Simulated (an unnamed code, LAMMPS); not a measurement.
## A ladder of settings on liquid K(F,Br) at 1100 K (94 atoms)

One fixed geometry of liquid K(F,Br) at 1100 K (94 atoms) is solved on a ladder of settings. A setting counts as converged where the r.m.s. difference of forces stays under 1 % of the r.m.s. force.

Program: the unnamed code. Level of theory: Kohn-Sham DFT, PBE, PAW (set soft_2), plane waves. Results are calculated unless marked as measured.

Most raw output is cut from this account.

**1. Starting point**

The cell holds 94 atoms: 47 K, 18 F and 29 Br. Cell: a = 15.488 Å, b = 15.488 Å, c = 15.488 Å, α = 90.0°, β = 90.0°, γ = 90.0°. 94 atoms (47 K, 18 F, 29 Br) placed at random at 2.01 g/cm³, melted at 1800 K for 10 ps at fixed volume with the Lennard-Jones and Coulomb ion parameters for SPC/E (Joung and Cheatham, J. Phys. Chem. B 112, 9020 (2008)), full charges. Snapshot at the end of a hold of 20 ps at 1100 K and fixed volume.

What the set-up can't give: The starting topology of bonds comes from the classical model, and needn't be the one that DFT or experiment would give. The ion parameters were fitted for water, not for melts, so the starting structure of this cell may lie well off the real melt's. Sampling is at Γ alone, for a cell whose shortest periodic width is 15 Å.

**2. The classical run that made the cell**

A classical potential makes the cell, at a small fraction of what the same run would cost in DFT.

This step: classical MD, Lennard-Jones and Coulomb ion parameters for SPC/E (Joung and Cheatham, J. Phys. Chem. B 112, 9020 (2008)), full charges (LAMMPS 22 Jul 2025 - Update 4).

Contents of in.lmp:

```
# melt-quench of K47F18Br29
units metal
atom_style charge
boundary p p p
region box block 0 15.4877 0 15.4877 0 15.4877
create_box 3 box
mass 1 39.0983   # K
mass 2 18.9984   # F
mass 3 79.9040   # Br
create_atoms 1 random 47 495313 NULL overlap 2.2 maxtry 2000
create_atoms 2 random 18 495320 NULL overlap 2.2 maxtry 2000
create_atoms 3 random 29 495327 NULL overlap 2.2 maxtry 2000
pair_style lj/cut/coul/long 9.0
pair_modify mix arithmetic tail yes
pair_coeff 1 1 0.018634 2.8384   # K
pair_coeff 2 2 0.000321 4.0215   # F
pair_coeff 3 3 0.001169 4.9017   # Br
set type 1 charge 1
set type 2 charge -1
set type 3 charge -1
kspace_style pppm 1.0e-4
neigh_modify delay 0 every 1 check yes
thermo_style custom step time temp pe press density
thermo_modify norm yes
timestep 0.002
thermo 100
min_style cg
minimize 1e-4 1e-4 200 2000
reset_timestep 0
velocity all create 1800 495314 mom yes dist gaussian
fix lim all nve/limit 0.05
fix lan all langevin 1800 1800 0.2 495315 zero yes
thermo 500
run 1000 post no
# [... 10 lines left out ...]
compute msd all msd com yes
thermo 2500
fix md all nvt temp 1100 1100 0.2
run 10000 post no
print "== T1100: mean square displacement over the hold $(c_msd[4]:%.2f) A^2"
unfix md
uncompute msd
write_dump all custom T1100.dump id type xs ys zs modify sort id
```

Command:

```bash
$ lmp -in in.lmp -log none -nocite
```

**3. Plane-wave single point**

This run is the reference for what follows, at a cutoff of 420 eV.

Contents of input.yaml:

```yaml
crystal:
  lattice:
    - [15.4877, 0.0, 0.0]
    - [0.0, 15.4877, 0.0]
    - [0.0, 0.0, 15.4877]
  atoms:
    - { symbol: K, position: [0.16796, 0.395, 0.11346] }
    - { symbol: K, position: [0.84986, 0.47413, 0.9458] }
    - { symbol: K, position: [0.18844, 0.29695, 0.5479] }
    - { symbol: K, position: [0.63636, 0.78968, 0.57637] }
    - { symbol: K, position: [0.36372, 0.77707, 0.33874] }
    - { symbol: K, position: [0.0664, 0.91323, 0.4944] }
    - { symbol: K, position: [0.26293, 0.12245, 0.94877] }
    - { symbol: K, position: [0.60696, 0.27349, 0.63796] }
    - { symbol: K, position: [0.57812, 0.53345, 0.76578] }
    - { symbol: K, position: [0.12206, 0.07317, 0.27846] }
    - { symbol: K, position: [0.32003, 0.67374, 0.06075] }
    - { symbol: K, position: [0.36903, 0.03119, 0.21045] }
    - { symbol: K, position: [0.41531, 0.39118, 0.99015] }
    - { symbol: K, position: [0.97522, 0.7722, 0.80329] }
    - { symbol: K, position: [0.29464, 0.02701, 0.47621] }
    - { symbol: K, position: [0.74723, 0.26735, 0.11418] }
    - { symbol: K, position: [0.90213, 0.40785, 0.28013] }
    - { symbol: K, position: [0.54639, 0.02699, 0.39619] }
    - { symbol: K, position: [0.91776, 0.74533, 0.11231] }
    - { symbol: K, position: [0.22981, 0.3175, 0.81984] }
    - { symbol: K, position: [0.25262, 0.5579, 0.85001] }
    - { symbol: K, position: [0.0293, 0.22025, 0.40348] }
    - { symbol: K, position: [0.89096, 0.10493, 0.52883] }
    - { symbol: K, position: [0.41487, 0.23193, 0.48329] }
    - { symbol: K, position: [0.6023, 0.58533, 0.31829] }
    - { symbol: K, position: [0.4016, 0.4977, 0.54226] }
    - { symbol: K, position: [0.83445, 0.00728, 0.86685] }
    - { symbol: K, position: [0.81524, 0.71827, 0.36849] }
    - { symbol: K, position: [0.28265, 0.54722, 0.31706] }
    - { symbol: K, position: [0.3112, 0.24657, 0.25542] }
    - { symbol: K, position: [0.906, 0.27623, 0.71663] }
    - { symbol: K, position: [0.17251, 0.63056, 0.6253] }
    - { symbol: K, position: [0.39687, 0.71562, 0.59277] }
    - { symbol: K, position: [0.72061, 0.89312, 0.18422] }
    - { symbol: K, position: [0.10893, 0.71596, 0.36596] }
    - { symbol: K, position: [0.11705, 0.81707, 0.15597] }
    - { symbol: K, position: [0.4848, 0.0582, 0.69014] }
    - { symbol: K, position: [0.69747, 0.43068, 0.46566] }
    - { symbol: K, position: [0.29415, 0.93932, 0.72106] }
    - { symbol: K, position: [0.00999, 0.13884, 0.9924] }
    - { symbol: K, position: [0.51133, 0.82784, 0.92152] }
    - { symbol: K, position: [0.61687, 0.5642, 0.07181] }
    - { symbol: K, position: [0.82665, 0.5974, 0.56483] }
    - { symbol: K, position: [0.55093, 0.261, 0.30231] }
    - { symbol: K, position: [0.09544, 0.09662, 0.7013] }
    - { symbol: K, position: [0.54344, 0.04243, 0.04893] }
    - { symbol: K, position: [0.86864, 0.01293, 0.3137] }
    - { symbol: F, position: [0.47244, 0.61948, 0.4285] }
    - { symbol: F, position: [0.32227, 0.3752, 0.48205] }
    - { symbol: F, position: [0.246, 0.17104, 0.40528] }
    - { symbol: F, position: [0.34708, 0.5666, 0.67637] }
    - { symbol: F, position: [0.20431, 0.00267, 0.60223] }
    - { symbol: F, position: [0.03693, 0.2084, 0.59469] }
    - { symbol: F, position: [0.42109, 0.13389, 0.32512] }
    - { symbol: F, position: [0.00767, 0.06511, 0.42182] }
    - { symbol: F, position: [0.67318, 0.63376, 0.4902] }
    - { symbol: F, position: [0.14538, 0.16844, 0.86459] }
    - { symbol: F, position: [0.2589, 0.6926, 0.20727] }
    - { symbol: F, position: [0.54286, 0.35995, 0.43649] }
    - { symbol: F, position: [0.81708, 0.54129, 0.38624] }
    - { symbol: F, position: [0.22654, 0.1255, 0.13593] }
    - { symbol: F, position: [0.25212, 0.42486, 0.97085] }
    - { symbol: F, position: [0.52602, 0.13369, 0.55791] }
    - { symbol: F, position: [0.24613, 0.6555, 0.44137] }
    - { symbol: F, position: [0.98803, 0.76323, 0.25475] }
    - { symbol: Br, position: [0.48227, 0.86942, 0.13421] }
    - { symbol: Br, position: [0.70699, 0.8969, 0.39556] }
    - { symbol: Br, position: [0.64997, 0.41691, 0.20794] }
    - { symbol: Br, position: [0.20236, 0.75542, 0.76395] }
    - { symbol: Br, position: [0.09718, 0.45576, 0.72122] }
    - { symbol: Br, position: [0.37016, 0.43362, 0.17251] }
    - { symbol: Br, position: [0.21868, 0.89504, 0.32408] }
    - { symbol: Br, position: [0.42192, 0.19737, 0.05073] }
    - { symbol: Br, position: [0.14258, 0.36591, 0.3309] }
    - { symbol: Br, position: [0.75165, 0.12869, 0.71869] }
    - { symbol: Br, position: [0.96407, 0.95585, 0.68612] }
    - { symbol: Br, position: [0.79636, 0.26909, 0.39501] }
    - { symbol: Br, position: [0.68075, 0.90493, 0.98152] }
    [... 10 atom lines left out ...]
    - { symbol: Br, position: [0.67789, 0.08267, 0.23871] }
    - { symbol: Br, position: [0.41242, 0.99425, 0.87628] }
    - { symbol: Br, position: [0.63956, 0.41908, 0.9376] }
    - { symbol: Br, position: [0.94917, 0.92608, 0.0207] }
    - { symbol: Br, position: [0.95018, 0.1412, 0.19002] }
    - { symbol: Br, position: [0.11996, 0.65086, 0.02244] }
kpoints:
  mp_grid: { grid: [1, 1, 1] }
hamiltonian:
  xc: pbe
scf:
  occupations: { method: fixed }
output:
  forces: true
  stress: true
  populations: intrinsic
  dos:
    method: { smearing: { sigma: 0.08 } }
    de: 0.1
    projected: { site_lists: { Br: [Br], F: [F], K: [K] } }
  eigenvalues: true
  write_density: true
  write_potential: true
  volumetric_format: npy
```

Command:

```bash
$ dft run input.yaml --threads 8 --pin off --max-ram 15872MiB --backend cpu --events-out ev --progress --plain --runs-dir out
```

It took 82 s on 8 threads of Arm Neoverse N1, shared host; peak memory 4.7 GiB.

The program notes that the exchange-correlation potential is rough where the density is thin.

Read from the output:

```yaml
free_energy: -167668.8388 eV
free_energy_per_atom: -1783.7111 eV/atom
scf_cycles: 10
pressure: -0.4399 GPa
r_m_s_force_component: 0.2977 eV/Å
longest_force: 1.265 eV/Å
fermi_energy: 0.7373 eV
spacing_of_highest_filled_and_lowest_empty_level: 2.627 eV
```

The r.m.s. force component of 0.30 eV/Å and the pressure of -0.44 GPa set the scale for the differences below.

**4. R2SCAN+rVV10 (500 eV)**

The model changes to r2SCAN+rVV10: the semilocal functional is swapped along with the treatment of dispersion, so the differences belong to both. Besides, the cutoff goes from 420 to 500 eV.

This step: Kohn-Sham DFT, r2SCAN+rVV10, PAW (set soft_2), plane waves (unnamed code).

input.yaml, the sections that differ from step 3:

```yaml
hamiltonian:
  xc: r2scan
  dispersion: rvv10
output:
  forces: true
  stress: true
  populations: true
  dos:
    method: { smearing: { sigma: 0.08 } }
    de: 0.1
    projected: { site_lists: { Br: [Br], F: [F], K: [K] } }
  eigenvalues: true
# crystal, kpoints, scf: as in step 3
```

It took 6.3 min on 8 threads; peak memory 12 GiB; 49 min of CPU time.

Keys that differ from the reference: hamiltonian.dispersion = "rvv10" and hamiltonian.xc = "r2scan".

Forces differ from the reference by 30 meV/Å r.m.s., 10 % of their size; the pressure by -0.82 GPa and the gap by +0.43 eV. It took 6.3 min and 10 cycles; the reference's time can't be set against it, since the two runs asked for unlike analyses.

**5. Spin polarised**

Spin is switched on, but no starting moments are typed.

This step: Kohn-Sham DFT, PBE, PAW (set soft_2), plane waves (unnamed code).

input.yaml, the sections that differ from step 4:

```yaml
hamiltonian:
  xc: pbe
output:
  forces: true
  stress: true
  populations: intrinsic
  dos:
    method: { smearing: { sigma: 0.08 } }
    de: 0.1
    projected: { site_lists: { Br: [Br], F: [F], K: [K] } }
  eigenvalues: true
magnetization:
  spin_polarized: true
# crystal, kpoints, scf: as in step 4
```

Elapsed: 1.8 min, on 8 threads; peak memory 5.5 GiB.

The program notes that spin was on with no starting moments.

Forces differ from the reference by 0.006 meV/Å r.m.s., 0.002 % of their size. The run ended on the unpolarised solution; from a start without moments that doesn't show that none is preferred.

Numbers from this run:

| Property | Result |
| --- | --- |
| free energy | -167668.8388 eV |
| free energy per atom | -1783.7111 eV/atom |
| SCF cycles | 19 |
| pressure | -0.4399 GPa |
| r.m.s. force component | 0.2977 eV/Å |
| longest force | 1.265 eV/Å |
| Fermi energy | 0.7374 eV |
| gap (highest filled to lowest empty level) | 2.627 eV |

Length of the force by element and coordination:

| element | coordination | atoms | mean length of the force (eV/Å) | spread | least | most |
| --- | --- | --- | --- | --- | --- | --- |
| Br | all | 29 | 0.417 | 0.170 | 0.174 | 0.939 |
| Br | 2 | 1 | 0.272 | 0 | 0.272 | 0.272 |
| Br | 3 | 1 | 0.718 | 0 | 0.718 | 0.718 |
| Br | 4 | 13 | 0.386 | 0.130 | 0.174 | 0.667 |
| Br | 5 | 10 | 0.369 | 0.122 | 0.185 | 0.603 |
| Br | 6 | 3 | 0.482 | 0.104 | 0.351 | 0.606 |
| Br | 7 | 1 | 0.939 | 0 | 0.939 | 0.939 |
| F | all | 18 | 0.480 | 0.172 | 0.218 | 0.845 |
| F | 3 | 2 | 0.440 | 0.0973 | 0.343 | 0.538 |
| F | 4 | 11 | 0.434 | 0.156 | 0.218 | 0.788 |
| F | 5 | 5 | 0.599 | 0.172 | 0.4 | 0.845 |
| K | all | 47 | 0.500 | 0.239 | 0.106 | 1.27 |
| K | 3 | 5 | 0.482 | 0.182 | 0.177 | 0.734 |
| K | 4 | 23 | 0.470 | 0.235 | 0.106 | 1.03 |
| K | 5 | 14 | 0.575 | 0.259 | 0.177 | 1.27 |
| K | 6 | 5 | 0.449 | 0.197 | 0.137 | 0.705 |

Intrinsic-atomic-orbital charges by element and coordination:

| element | coordination | atoms | mean charge (e) | spread | least | most |
| --- | --- | --- | --- | --- | --- | --- |
| Br | all | 29 | -0.748 | 0.0147 | -0.792 | -0.707 |
| Br | 2 | 1 | -0.792 | 0 | -0.792 | -0.792 |
| Br | 3 | 1 | -0.771 | 0 | -0.771 | -0.771 |
| Br | 4 | 13 | -0.753 | 0.0075 | -0.763 | -0.739 |
| Br | 5 | 10 | -0.742 | 0.0049 | -0.750 | -0.733 |
| Br | 6 | 3 | -0.736 | 0.002 | -0.739 | -0.735 |
| Br | 7 | 1 | -0.707 | 0 | -0.707 | -0.707 |
| F | all | 18 | -0.880 | 0.0064 | -0.891 | -0.868 |
| F | 3 | 2 | -0.881 | 0.0066 | -0.887 | -0.874 |
| F | 4 | 11 | -0.882 | 0.0059 | -0.891 | -0.871 |
| F | 5 | 5 | -0.875 | 0.0047 | -0.883 | -0.868 |
| K | all | 47 | 0.798 | 0.0245 | 0.745 | 0.875 |
| K | 3 | 5 | 0.814 | 0.033 | 0.779 | 0.875 |
| K | 4 | 23 | 0.801 | 0.021 | 0.757 | 0.832 |
| K | 5 | 14 | 0.786 | 0.0228 | 0.745 | 0.808 |
| K | 6 | 5 | 0.808 | 0.017 | 0.792 | 0.835 |

Density of states as counts of states in windows of 1 eV (from the Fermi level), total and the larger projections:

| from (eV) | to (eV) | total up | total down | Br p | F p | K s | Br s | K p |
| --- | --- | --- | --- | --- | --- | --- | --- | --- |
| -18 | -15 | 0.0 | 0.0 | 0.0 | 0.0 | 0.0 | 0.0 | 0.0 |
| -15 | -14 | 1.0 | 1.0 | 0.0 | 0.0 | 0.1 | 1.7 | 0.2 |
| -14 | -13 | 53.5 | 53.5 | 0.2 | 0.1 | 2.0 | 28.0 | 76.5 |
| -13 | -12 | 97.5 | 97.5 | 0.5 | 0.3 | 1.1 | 22.9 | 170.1 |
| -12 | -11 | 18.0 | 18.0 | 0.1 | 0.1 | 0.1 | 2.4 | 33.3 |
| -11 | -4 | 0.0 | 0.0 | 0.0 | 0.0 | 0.0 | 0.0 | 0.0 |
| -4 | -3 | 3.0 | 3.0 | 0.1 | 5.7 | 0.1 | 0.0 | 0.0 |
| -3 | -2 | 23.9 | 23.9 | 14.3 | 31.3 | 1.3 | 0.0 | 0.3 |
| -2 | -1 | 80.3 | 80.3 | 105.3 | 48.9 | 3.8 | 0.1 | 0.7 |
| -1 | 0 | 33.1 | 33.1 | 45.8 | 18.7 | 0.8 | 0.0 | 0.2 |
| 0 | 1 | 0.6 | 0.6 | 1.3 | 0.0 | 0.0 | 0.0 | 0.0 |
| 1 | 2 | 0.0 | 0.0 | 0.0 | 0.0 | 0.0 | 0.0 | 0.0 |
| 2 | 3 | 1.0 | 1.0 | 0.0 | 0.0 | 1.6 | 0.2 | 0.0 |
| 3 | 4 | 6.9 | 6.9 | 0.8 | 0.2 | 10.3 | 0.7 | 0.1 |
| 4 | 5 | 17.3 | 17.3 | 1.5 | 0.4 | 21.4 | 0.9 | 0.2 |

The curve was stored every 0.10 eV, coarse against its broadening of 0.08 eV, so these counts are rough.

With fixed occupations the program's Fermi level is the highest filled level; weight inside the gap is the broadening of levels at its edges.

Between -26 and -18 eV lie 36 more states.

The stored curve holds about 658 of the 752 electrons; the rest, give or take the few that broadening carries across the Fermi level, lie in deeper levels below its range.

The levels nearest the highest filled one (over half full), pooled over k-points and spins:

| level less the highest filled one (eV) | occupation |
| --- | --- |
| -0.398 | 1 |
| -0.398 | 1 |
| -0.326 | 1 |
| -0.326 | 1 |
| 0 | 1 |
| 0 | 1 |
| 2.63 | 0 |
| 2.63 | 0 |
| 3.18 | 0 |
| 3.18 | 0 |
| 3.49 | 0 |
| 3.49 | 0 |

**6. Support functions medium**

With localised support functions most steps grow linearly with size, though the diagonalisation grows faster unless the density matrix is cut; this run measures error and cost at this size. Besides, the program derives a nominal cutoff of 631 eV for this run, against the reference's 420.

This step: Kohn-Sham DFT, PBE, PAW (set soft_2), localised support functions (medium) (unnamed code).

input.yaml, the sections that differ from step 5:

```yaml
scf:
  occupations: { method: fixed }
  eigensolver: { kind: { support_functions: { accuracy: medium } } }
  mixing: { beta: 0.4 }
  max_iter: 150
output:
  forces: true
  stress: true
  populations: true
  dos:
    method: { smearing: { sigma: 0.08 } }
    de: 0.1
    projected: { site_lists: { Br: [Br], F: [F], K: [K] } }
  eigenvalues: true
# crystal, kpoints, hamiltonian: as in step 5
# magnetization: removed
```

The job ended after 7 min (8 threads; peak memory 8.1 GiB).

The program notes that the band table was not solved further than the SCF left it and it switched symmetry off.

Keys that differ from the reference: support_functions.accuracy = "medium", scf.max_iter = 150 and scf.mixing.beta = 0.4.

Forces differ from the reference by 0.28 meV/Å r.m.s., 0.096 % of their size, well within a tolerance of 1 %; the energy by -1.7 meV/atom. It took 7 min and 21 cycles; the reference's time can't be set against it, since the two runs asked for unlike analyses.

**7. Cutoff 500 eV**

The basis is enlarged, to see how much basis error the reference still holds. It goes from 420 to 500 eV.

This step: Kohn-Sham DFT, PBE, PAW (set soft_2), plane waves (unnamed code).

input.yaml, the sections that differ from step 6:

```yaml
scf:
  occupations: { method: fixed }
output:
  forces: true
  stress: true
  populations: intrinsic
  dos:
    method: { smearing: { sigma: 0.1 } }
    de: 0.1
    projected: { site_lists: { Br: [Br], F: [F], K: [K] } }
  eigenvalues: true
basis:
  ecutwfc: "500 eV"
# crystal, kpoints, hamiltonian: as in step 6
```

Elapsed: 91 s, on 8 threads; peak memory 6 GiB; 12 min of CPU time.

Forces differ from the reference by 0.084 meV/Å r.m.s., 0.028 % of their size, well within a tolerance of 1 %; the energy by -1.1 meV/atom.

**8. Cutoff 200 eV**

A lower cutoff means fewer plane waves; the question is what that does to the forces. It goes from 420 to 200 eV.

input.yaml, the sections that differ from step 7:

```yaml
output:
  forces: true
  stress: true
  populations: true
  dos:
    method: { smearing: { sigma: 0.15 } }
    de: 0.1
    projected: { site_lists: { Br: [Br], F: [F], K: [K] } }
  eigenvalues: true
basis:
  ecutwfc: "200 eV"
# crystal, kpoints, hamiltonian, scf: as in step 7
```

Elapsed: 29 s, on 8 threads; peak memory 1.8 GiB; 3.6 min of CPU time.

The program notes that the cutoff lies under the one recommended for these potentials.

Forces differ from the reference by 48 meV/Å r.m.s., 16 % of their size, far over a tolerance of 1 %; the energy by +2773 meV/atom and the gap by +0.0071 eV. The setting is coarser than the default on purpose.

**9. Functional LDA**

LDA has no gradient correction and tends to overbind.

This step: Kohn-Sham DFT, LDA, PAW (set soft_2), plane waves (unnamed code).

input.yaml, as its differences from that of step 8:

```diff
@@ -10,3 +10,3 @@
 hamiltonian:
-  xc: pbe
+  xc: lda
 scf:
@@ -22,3 +22 @@
   eigenvalues: true
-basis:
-  ecutwfc: "200 eV"
```

Wall time 66 s (8 threads); peak memory 4.3 GiB; 8.5 min of CPU time.

Forces differ from the reference by 87 meV/Å r.m.s., 29 % of their size; the pressure by -1.7 GPa and the gap by -0.25 eV.

**10. With hamiltonian.dispersion = "d4"**

Changed here: hamiltonian.dispersion = "d4".

This step: Kohn-Sham DFT, PBE+D4, PAW (set soft_2), plane waves (unnamed code).

input.yaml, as its differences from that of step 9:

```diff
@@ -10,3 +10,4 @@
 hamiltonian:
-  xc: lda
+  xc: pbe
+  dispersion: d4
 scf:
@@ -18,3 +19,3 @@
   dos:
-    method: { smearing: { sigma: 0.15 } }
+    method: { smearing: { sigma: 0.1 } }
     de: 0.1
```

It took 73 s on 8 threads; peak memory 4.7 GiB; 9.3 min of CPU time.

The program notes that the dispersion model switches parameters near this geometry.

Forces differ from the reference by 57 meV/Å r.m.s., 19 % of their size; the pressure by -0.17 GPa. The program warns that the dispersion model switches parameters near this geometry, so part of the change in forces and pressure may be an artefact.

[end of part 1 of 2]

[Logs are printed without paths, hosts, clocks, repeated set-up lines and the standing remarks that a program may print on its own settings, such as how far it seeks lower states.]

[Hosts, paths, dates, database ids (printed as entryN), source tags and the programs' standing remarks are cut or masked in the printed files.]
